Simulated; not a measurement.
**Na: optical spectrum from first principles**

Aim: the dielectric function of Na, and the optical constants that follow from it. The cell comes from an older database entry, whose edges can differ from later determinations, mostly by under a per cent.

Calculated with an electronic-structure code; DFT, r2SCAN, plane-wave PAW, default files, scalar-relativistic, independent-particle optical response without local fields.

The database entry behind the starting cell differs from later determinations by our own check (0.1 to 0.3 % short, probably kX units), so it need not match the best structure at ambient conditions.

**1. Set-up**

The structure is cubic, space group Im-3m (No. 229). Conventional cell: a = 4.282 Å, b = 4.282 Å, c = 4.282 Å, α = 90.00°, β = 90.00°, γ = 90.00°. Nearest to Na lie 8 Na at 3.71 Å.

**2. Ground state and bands**

First the ground state: is it a metal or has it a gap?

This step: DFT, r2SCAN, plane-wave PAW, default files, scalar-relativistic, ground state.

input.yaml reads:

```yaml
crystal:
  lattice:
    - [-2.141, 2.141, 2.141]
    - [2.141, -2.141, 2.141]
    - [2.141, 2.141, -2.141]
  atoms:
    - { symbol: Na, position: [0.0, 0.0, 0.0] }
kpoints:
  mp_grid: { grid: [8, 8, 8] }
  band_path:
    path:
      - [[0.0, 0.0, 0.0], [0.5, -0.5, 0.5], [0.0, 0.0, 0.5], [0.0, 0.0, 0.0], [0.25, 0.25, 0.25], [0.5, -0.5, 0.5]]
      - [[0.25, 0.25, 0.25], [0.0, 0.0, 0.5]]
    npoints: 8
scf:
  occupations: { method: fermi_dirac, width: 0.05 }
  n_extra_bands: 6
hamiltonian:
  xc: r2scan
  pseudopotentials: { kind: paw }
output:
  forces: true
  stress: true
  populations: true
  write_bands: true
```

Started as:

```sh
> dft run input.yaml --threads 4 --pin off --max-ram 8192MiB --backend cpu --events-out ev --progress --plain --runs-dir out
```

Numbers of over 12 decimals in the logs are rounded to 6 here.

The log of the run:

```text
scf.n_extra_bands = 6 over 5 filled bands (N_el = 9.0): the run solves 11 bands
Engine: dft, x86_64-unknown-linux-gnu
Pseudopotentials: kind: paw
Pseudopotential: Na, paw, valence charge 9, recommended cutoff 500 eV (meta_gga), Na.paw
Functional definition: r2SCAN
  parameter k0 = 0.174
  parameter k1 = 0.065
  parameter a1 = 4.9479
  exchange = r2scan_x(k0 = k0, k1 = k1, a1 = a1)
  correlation = r2scan_c
Crystal: 1 atoms, lattice volume = 39.256 Å³
Basis set: ecut = 500 eV, 959 PW (Γ), exchange–correlation on 120×120×120 points (64 copies of the dense FFT grid, shifted against one another)
Bands: 11, of which v1, the nominal top of the filled ones, is band 5 counted from 1 (4 counted from 0)
Symmetry: 48 space group operations
Space group: Im-3m (ITA 229), of the structure as read, at distance tolerance 3.4e-5 Å
k-points: 29 of 512
Non-local potential: Na, projectors of the file, l = 0: 3, l = 1: 2, l = 2: 1
PAW form: soft (Blöchl's): semilocal exchange-correlation on the pseudo side does not see the compensation charge
PAW frozen core: Na, regenerated for the run's functional (the file was generated under x = pbe(κ = 0.804, μ = 0.219515), c = pbe(β = 0.066725))
PAW one-centre angular grid: Na, 302 points (default); XC on 339 of its mesh's 2595 points in the sphere
Initial density: superposition of atomic densities (neutral atoms: chi_scale 0, normalization atom), corrected by the library's trained network
Initial wavefunctions: pseudopotential atomic-orbital guess
Functional: x = r2scan, c = r2scan; τ floored in thin density (d = 2e-4 eV/Å³)
SCF iter   1: F=—  HF=-1488.611199 eV  |F-HF|=—  |Δ(HF+E_count)|=         —  Δρ=7.07e-3  dr2=8.73e-3  dr2_τ=1.16e-4  ethr=1.77e-3  ⟨swp⟩=5.7  Hψ=2007  notcnv=0  defer=4
preconditioner: auto → none  [insulator: Δε(μ)=0.257 eV  Ē_g=10.480 eV  σ=0.050 eV  W_gap=0.84  n_scr=12 (ndim 8)  ℏωp=5.9 eV  f_vac=0.000  D(μ)=0.63/eV (n_scr^D=0)  ε∞_Penn≈1.3]
SCF iter   2: F=—  HF=-1488.605507 eV  |F-HF|=—  |Δ(HF+E_count)|=   5.69e-3  Δρ=1.43e-3  dr2=4.07e-4  dr2_τ=2.26e-4  ethr=9.70e-5  ⟨swp⟩=2.0  Hψ=830  notcnv=0  defer=39
SCF iter   3: F=—  HF=-1488.605833 eV  |F-HF|=—  |Δ(HF+E_count)|=   3.26e-4  Δρ=4.14e-4  dr2=3.17e-5  dr2_τ=8.13e-6  ethr=4.52e-6  ⟨swp⟩=2.0  Hψ=410  notcnv=0  defer=39
SCF iter   4: F=—  HF=-1488.605892 eV  |F-HF|=—  |Δ(HF+E_count)|=   5.89e-5  Δρ=1.50e-5  dr2=6.60e-8  dr2_τ=5.21e-9  ethr=3.52e-7  ⟨swp⟩=2.5  Hψ=412  notcnv=0  defer=39
iter 5 did not close the SCF: its close was put off for the readings that it lacked (scf_convergence_deferred on its scf_iter line)
SCF iter   5: F=-1488.605892 eV  HF=-1488.605892 eV  |F-HF|=1.48e-9  |Δ(HF+E_count)|=   8.53e-9  Δρ=1.90e-6  dr2=4.18e-10  dr2_τ=2.18e-10  ethr=7.33e-10  ⟨swp⟩=2.0  Hψ=412  notcnv=0  defer=39
SCF iter   6: F=-1488.605892 eV  HF=-1488.605892 eV  |F-HF|=9.78e-12  |Δ(HF+E_count)|=   1.85e-9  Δρ=1.49e-7  dr2=4.85e-12  dr2_τ=6.95e-14  ethr=4.64e-12  ⟨swp⟩=5.0  Hψ=1305  notcnv=0
SCF 1 converged in 6 iterations: F = -1488.605892 eV  dr2 = 4.85e-12
  greatest PAW one-centre occupation: 1.000 electrons in one spin orbital (limit 2), on the Na atom at site 0 (counted from 0), in its partial waves of l = 0
NSCF: frozen V_eff on 50 k-points
SCF converged after 6 iterations
Free energy (F): -1488.605892 eV
Harris-Foulkes:  -1488.605892 eV  (|F-HF|=9.78e-12)
Internal energy: -1488.600175 eV  (E = F + TS)
E sigma→0 (E₀):  -1488.603034 eV
Entropy (-TS):   -0.005716 eV (-5.716 meV/atom)
Fermi energy:    1.604913 eV
--- Per-component energies (eV) ---
  E_band       = -254.560847
  E_kinetic    = 120.028544
  E_local      = -1462.155762  (includes V_loc(G=0)·N_el)
  E_nonlocal   = 115.869689
  E_hartree    = 536.745634
  E_xc         = -35.661423
  E_vxc        = -53.693206  (∫ρ·V_xc dr)
  E_paw        = -267.756336  (= ΣΔE_a)
  E_vpaw       = -52.959035  (= ΣTr[D̂ρ^β])
  E_aug_tail   = -0.000001  (compensation charges beyond the density's cutoff)
  E_vtau       = 4.857588  (kinetic-family band-sum trace: ∫τ·v_τ [+ j·A + Jᵃ·Aᵃ] dr)
  E_ewald      = -495.644254
  E_core_change = -0.026267  (= ΣΔE_core)
  E_smearing   = -0.005716  (= −TS)
  E_closure    = 0.000000  (closes the sum)
  Σ components = -1488.605892   (vs F -1488.605892, Δ=0.00e0)
--- Forces (eV/Å), atoms counted from 1 ---
  atom   1  Na     0.00000000    -0.00000000    -0.00000000
  max |Σ_I F_I| component: 1.67e-32 eV/Å
--- Stress (GPa, compression-positive) ---
       -0.269083       0.000000      -0.000000
        0.000000      -0.269083      -0.000000
       -0.000000      -0.000000      -0.269083
  P = ⅓ Tr σ = -0.2691 GPa (-2.691 kbar)
--- Band table (eV; the first three rows and the last of 29) ---
  k-point 0: bands = [... 1 lower, -24.4359, -24.4359, -24.4359, -1.8541, 13.7650, 13.7650, 13.7650, 14.8786, ... 2 higher]
  k-point 1: bands = [... 1 lower, -24.4403, -24.4374, -24.4359, -1.5711, 11.0741, 12.4788, 12.9752, 13.4399, ... 2 higher]
  k-point 2: bands = [... 1 lower, -24.4509, -24.4410, -24.4359, -0.7304, 7.8169, 11.1539, 11.9941, 12.2130, ... 2 higher]
  k-point 28: bands = [... 1 lower, -24.4575, -24.4575, -24.4575, 6.1943, 6.1943, 6.6286, 6.6286, 6.6286, ... 2 higher]
--- Löwdin populations: 1 site ---
  site symbol       q [e]
     0     Na      8.9530
  spilling = 0.005218 (of n_electrons = 9.000000)
```

Run time: 2.2 s. Hardware: 4 threads of Intel Xeon at 2.50GHz (Skylake/Cascade Lake), shared host; peak memory 0.42 GiB.

The column dr2 measures how far the density is from self-consistency, as an energy; F and HF (Harris–Foulkes) agree once it is small.

This step gave:

```
free energy         : -1488.6059 eV
Fermi energy        : 1.605 eV
electrons           : 9
symmetry operations : 48
pressure            : -0.2691 GPa
volume              : 39.26 Å³
gap on the path     : 0 eV
```

There are states at the Fermi level within the smearing, so the occupations stay smeared and the carriers get a Drude term. The cell is left with a pressure of -0.3 GPa, as it stands unrelaxed at this level.

Electronic bands along the path, in eV, zero at the Fermi level; # counts the bands kept:

```tsv
point	#1	#2	#3	#4
Γ	-3.46	12.16	12.16	12.16
halfway	-1.23	6.82	6.97	6.97
H	4.59	4.59	5.02	5.02
halfway	1.66	2.34	5.99	6.79
N	0.63	1.30	8.46	9.56
halfway	-2.33	6.21	9.55	10.39
Γ	-3.46	12.16	12.16	12.16
halfway	-1.78	6.35	6.35	8.00
P	2.70	2.70	2.70	4.78
halfway	2.18	2.18	3.46	10.61
H	4.59	4.59	5.02	5.02
jump to P	2.70	2.70	2.70	4.78
halfway	1.15	1.80	5.30	6.67
N	0.63	1.30	8.46	9.56
```

The electronic bands as a text plot (rows in eV, shown from -3.5 to 8.0 only):

```
    7.8 |                   *     *      ***                    *
    7.3 |        **    *  **                      **    *     *
    6.8 |     **         *                  *                  *
    6.3 |       *  *    * *      *         *                  *
    5.9 |       *     ** *                   **          *   *
    5.4 |        ***  ***                   *  * *          *
    4.9 |          ****         *               *        ***
    4.4 |           **                                  * *  *
    3.9 |             *                      **       ** *  *
    3.5 |              *       *               * *****     *
    3.0 |          *   **                               *
    2.5 |                *                      **    **   **
    2.0 |               * *   *                   ****     * *
    1.6 |        **      * **                  *            *****
    1.1 |                 ** *                                *
    0.6 |                   **                                 **
    0.1 |       *             *              **
   -0.4 |
   -0.8 |                      *            *
   -1.3 |     **
   -1.8 |                       *          *
   -2.3 |    *                   *
   -2.7 |  **                     *      **
   -3.2 |**                        ******
         Γ           H       N        Γ         P        H|P    N
```

**3. Spectrum**

With the density converged, the vertical transitions are summed over the zone.

This step: DFT, r2SCAN, plane-wave PAW, default files, scalar-relativistic, independent-particle optical response without local fields.

input.yaml, the sections that differ from step 2:

```yaml
kpoints:
  mp_grid: { grid: [10, 10, 10] }
scf:
  occupations: { method: fermi_dirac, width: 0.05 }
output:
  optics:
    e_range: [0, 14]
    de: 0.05
    sigma: 0.1
    drude_damping: 0.05
    nscf_kmesh: { grid: [14, 14, 14] }
    bands: { spectra_wanted_up_to: 14 }
# crystal, hamiltonian: as in step 2
```

The log of the run:

```text
[...]
Crystal: 1 atoms, lattice volume = 39.256 Å³
Basis set: ecut = 500 eV, 959 PW (Γ), exchange–correlation on 120×120×120 points (64 copies of the dense FFT grid, shifted against one another)
Bands: 9, of which v1, the nominal top of the filled ones, is band 5 counted from 1 (4 counted from 0)
Symmetry: 48 space group operations
[...]
k-points: 47 of 1000
[...]
SCF iter   1: F=—  HF=-1488.615757 eV  |F-HF|=—  |Δ(HF+E_count)|=         —  Δρ=7.08e-3  dr2=8.75e-3  dr2_τ=1.16e-4  ethr=1.77e-3  ⟨swp⟩=5.6  Hψ=2811  notcnv=0
[...]
SCF iter   6: F=-1488.610374 eV  HF=-1488.610374 eV  |F-HF|=1.32e-11  |Δ(HF+E_count)|=   2.11e-9  Δρ=1.84e-7  dr2=7.71e-12  dr2_τ=1.38e-13  ethr=1.00e-12  ⟨swp⟩=2.7  Hψ=1417  notcnv=0
SCF 1 converged in 6 iterations: F = -1488.610374 eV  dr2 = 7.71e-12
[...]
NSCF: frozen V_eff on 104 k-points
output.optics: what the bands over the 18 summed would add to eps1, eps2 and the energy-loss function is held between a lower and an upper bound (8 Lanczos steps). eps1, eps2 and their loss function (loss_summed_bands) are given on every row as the summed bands alone make them. Along an axis, on a row where the two bounds hold the loss function to about 1 % of the greater of itself and 0.5 % of |1/eps|, its cell (loss_completed) is given, with the completed eps1 and eps2 that it is formed of (a cell that is left empty reads nan in the table and null in the record). The two bounds hold it so along every axis on all 280 rows up to 14.000 eV. [rest of the remark cut]
SCF converged after 6 iterations
Free energy (F): -1488.610374 eV
[...]
Internal energy: -1488.604593 eV  (E = F + TS)
E sigma→0 (E₀):  -1488.607484 eV
Entropy (-TS):   -0.005781 eV (-5.781 meV/atom)
Fermi energy:    1.504978 eV
[...]
--- Band table (eV; the first three rows and the last of 47) ---
[...]
```

Run time: 17 s. Hardware: 4 threads; peak memory 0.84 GiB; 58 s of CPU time.

Numbers from this step:

| Quantity | Value |
| --- | --- |
| main peak of the optical conductivity above 1 eV, first axis | 2.801 eV |
| centre of weight of the strongest loss peak in the window | 5.877 eV |
| Drude plasma energy, first axis | 6.007 eV |
| bands summed | 18 |
| spectra valid up to | 25.10 eV |
| program's estimate of the k-sum error in Im epsilon | 1.2 % |
| electrons in the f-sum | 2.509 |

Table of Im ε, any direction by photon energy; read off at these points:

```tsv
photon energy (eV)	Im ε, any direction
0.5	14.3
1.0	1.80
1.5	0.535
2.0	0.243
2.5	0.211
3.0	0.182
3.5	0.138
4.0	0.0974
4.5	0.0650
5.0	0.0540
5.5	0.0460
6.0	0.0381
6.5	0.0329
7.0	0.0285
7.5	0.0246
8.0	0.0215
8.5	0.0193
9.0	0.0180
9.5	0.0169
10.0	0.0158
10.5	0.0142
11.0	0.0127
11.5	0.0115
12.0	0.0107
12.5	0.0102
13.0	0.00940
13.5	0.00844
14.0	0.00775
```

Re ε, any direction against photon energy:

photon energy (eV), Re ε, any direction and a bar from the least value:
```
      0.5       -142 
      1.0        -35 ######################
      1.5        -15 ###########################
      2.0         -8 ############################
      2.5         -5 #############################
      3.0         -3 #############################
      3.5         -2 #############################
      4.0         -1 ##############################
      4.5         -1 ##############################
      5.0          0 ##############################
      5.5          0 ##############################
      6.0          0 ##############################
      6.5          0 ##############################
      7.0          0 ##############################
      7.5          0 ##############################
      8.0          0 ##############################
      8.5          1 ##############################
      9.0          1 ##############################
      9.5          1 ##############################
     10.0          1 ##############################
     10.5          1 ##############################
     11.0          1 ##############################
     11.5          1 ##############################
     12.0          1 ##############################
     12.5          1 ##############################
     13.0          1 ##############################
     13.5          1 ##############################
     14.0          1 ##############################
```

Reflectivity at normal incidence, any direction against photon energy; read off at these points:

```tsv
photon energy (eV)	reflectivity at normal incidence, any direction (%)
0.5	98.3
1.0	98.3
1.5	98.3
2.0	98.1
2.5	96.6
3.0	94.7
3.5	93.3
4.0	92.4
4.5	91.7
5.0	88.5
5.5	81.4
6.0	40.3
6.5	15.1
7.0	8.08
7.5	4.91
8.0	3.21
8.5	2.19
9.0	1.56
9.5	1.14
10.0	0.854
10.5	0.649
11.0	0.498
11.5	0.385
12.0	0.300
12.5	0.236
13.0	0.187
13.5	0.148
14.0	0.117
```

Values under 1 per cm are given as 1. The absorption coefficient, any direction by photon energy:

```tsv
photon energy (eV)	absorption coefficient, any direction (1/cm)
0.5	6.0e5
1.0	6.0e5
1.5	5.9e5
2.0	5.7e5
2.5	5.4e5
3.0	5.2e5
3.5	4.9e5
4.0	4.5e5
4.5	3.9e5
5.0	3.2e5
5.5	2.2e5
6.0	51430
6.5	24573
7.0	18109
7.5	14665
8.0	12484
8.5	11229
9.0	10575
9.5	10097
10.0	9620
10.5	8866
11.0	8146
11.5	7614
12.0	7274
12.5	7098
13.0	6749
13.5	6237
14.0	5887
```

The refractive index n and extinction k by photon energy:

```tsv
photon energy (eV)	n	k
0.5	0.599	11.9
1.0	0.152	5.91
1.5	0.0693	3.86
2.0	0.0434	2.80
2.5	0.0492	2.15
3.0	0.0533	1.71
3.5	0.0502	1.37
4.0	0.0441	1.10
4.5	0.0377	0.862
5.0	0.0428	0.631
5.5	0.0593	0.388
6.0	0.225	0.0846
6.5	0.441	0.0373
7.0	0.558	0.0255
7.5	0.638	0.0193
8.0	0.697	0.0154
8.5	0.742	0.0130
9.0	0.778	0.0116
9.5	0.807	0.0105
10.0	0.831	0.00949
10.5	0.851	0.00833
11.0	0.868	0.00731
11.5	0.883	0.00653
12.0	0.896	0.00598
12.5	0.908	0.00560
13.0	0.917	0.00512
13.5	0.926	0.00456
14.0	0.934	0.00415
```

From ε follow the optical constants at some laser and lamp lines:

```tsv
wavelength (nm)	n	k	R (%)	1/α
800	0.07	3.724	98.3	17 nm
532	0.05	2.337	97.2	18 nm
450	0.05	1.904	95.5	19 nm
365	0.05	1.437	93.6	20 nm
308	0.04	1.091	92.3	22 nm
248	0.04	0.631	88.5	31 nm
193	0.42	0.040	17.0	382 nm
```

A polished face would reflect 97 % of daylight and look near white (CIE x = 0.315, y = 0.331 under D65).

**4. Results**

```
gap on the path                                                       : 0 eV
main peak of the optical conductivity above 1 eV, first axis          : 2.80 eV
Drude plasma energy, first axis                                       : 6.01 eV
centre of weight of the strongest loss peak in the window, first axis : 5.88 eV
```

What this shows: At this level (r2SCAN, independent particles) Na is a metal with a Drude plasma energy of 6.0 eV; it reflects 98 % at 550 nm. Along x the bare Drude plasma energy is 6.0 eV; Re ε first rises through zero at 5.87 eV. The strongest loss structure up to 14 eV has its centre of weight at 5.9 eV; a free-electron gas of the 2.5 electrons in the f-sum would put its plasmon at 9.4 eV. A polished face would reflect 97 % of daylight and look near white (CIE x = 0.315, y = 0.331 under D65). In the base run ε includes the program's bounded estimate of what the bands above those summed add. The carriers' damping of 0.05 eV is typed, not computed; at 0.8 eV the carriers give 100 % of Im ε along the first axis; the rest comes from the sum over bands, which at low energy also holds close bands and the noise of the mesh. The Fermi-Dirac width of 0.05 eV acts as an electron temperature of 580 K in the carriers' term.

[Logs are printed without paths, hosts, clocks, repeated set-up lines and the standing remarks that a program may print on its own settings, such as how far it seeks lower states.]

[Hosts, paths, dates, database ids (printed as entryN), source tags and the programs' standing remarks are cut or masked in the printed files.]
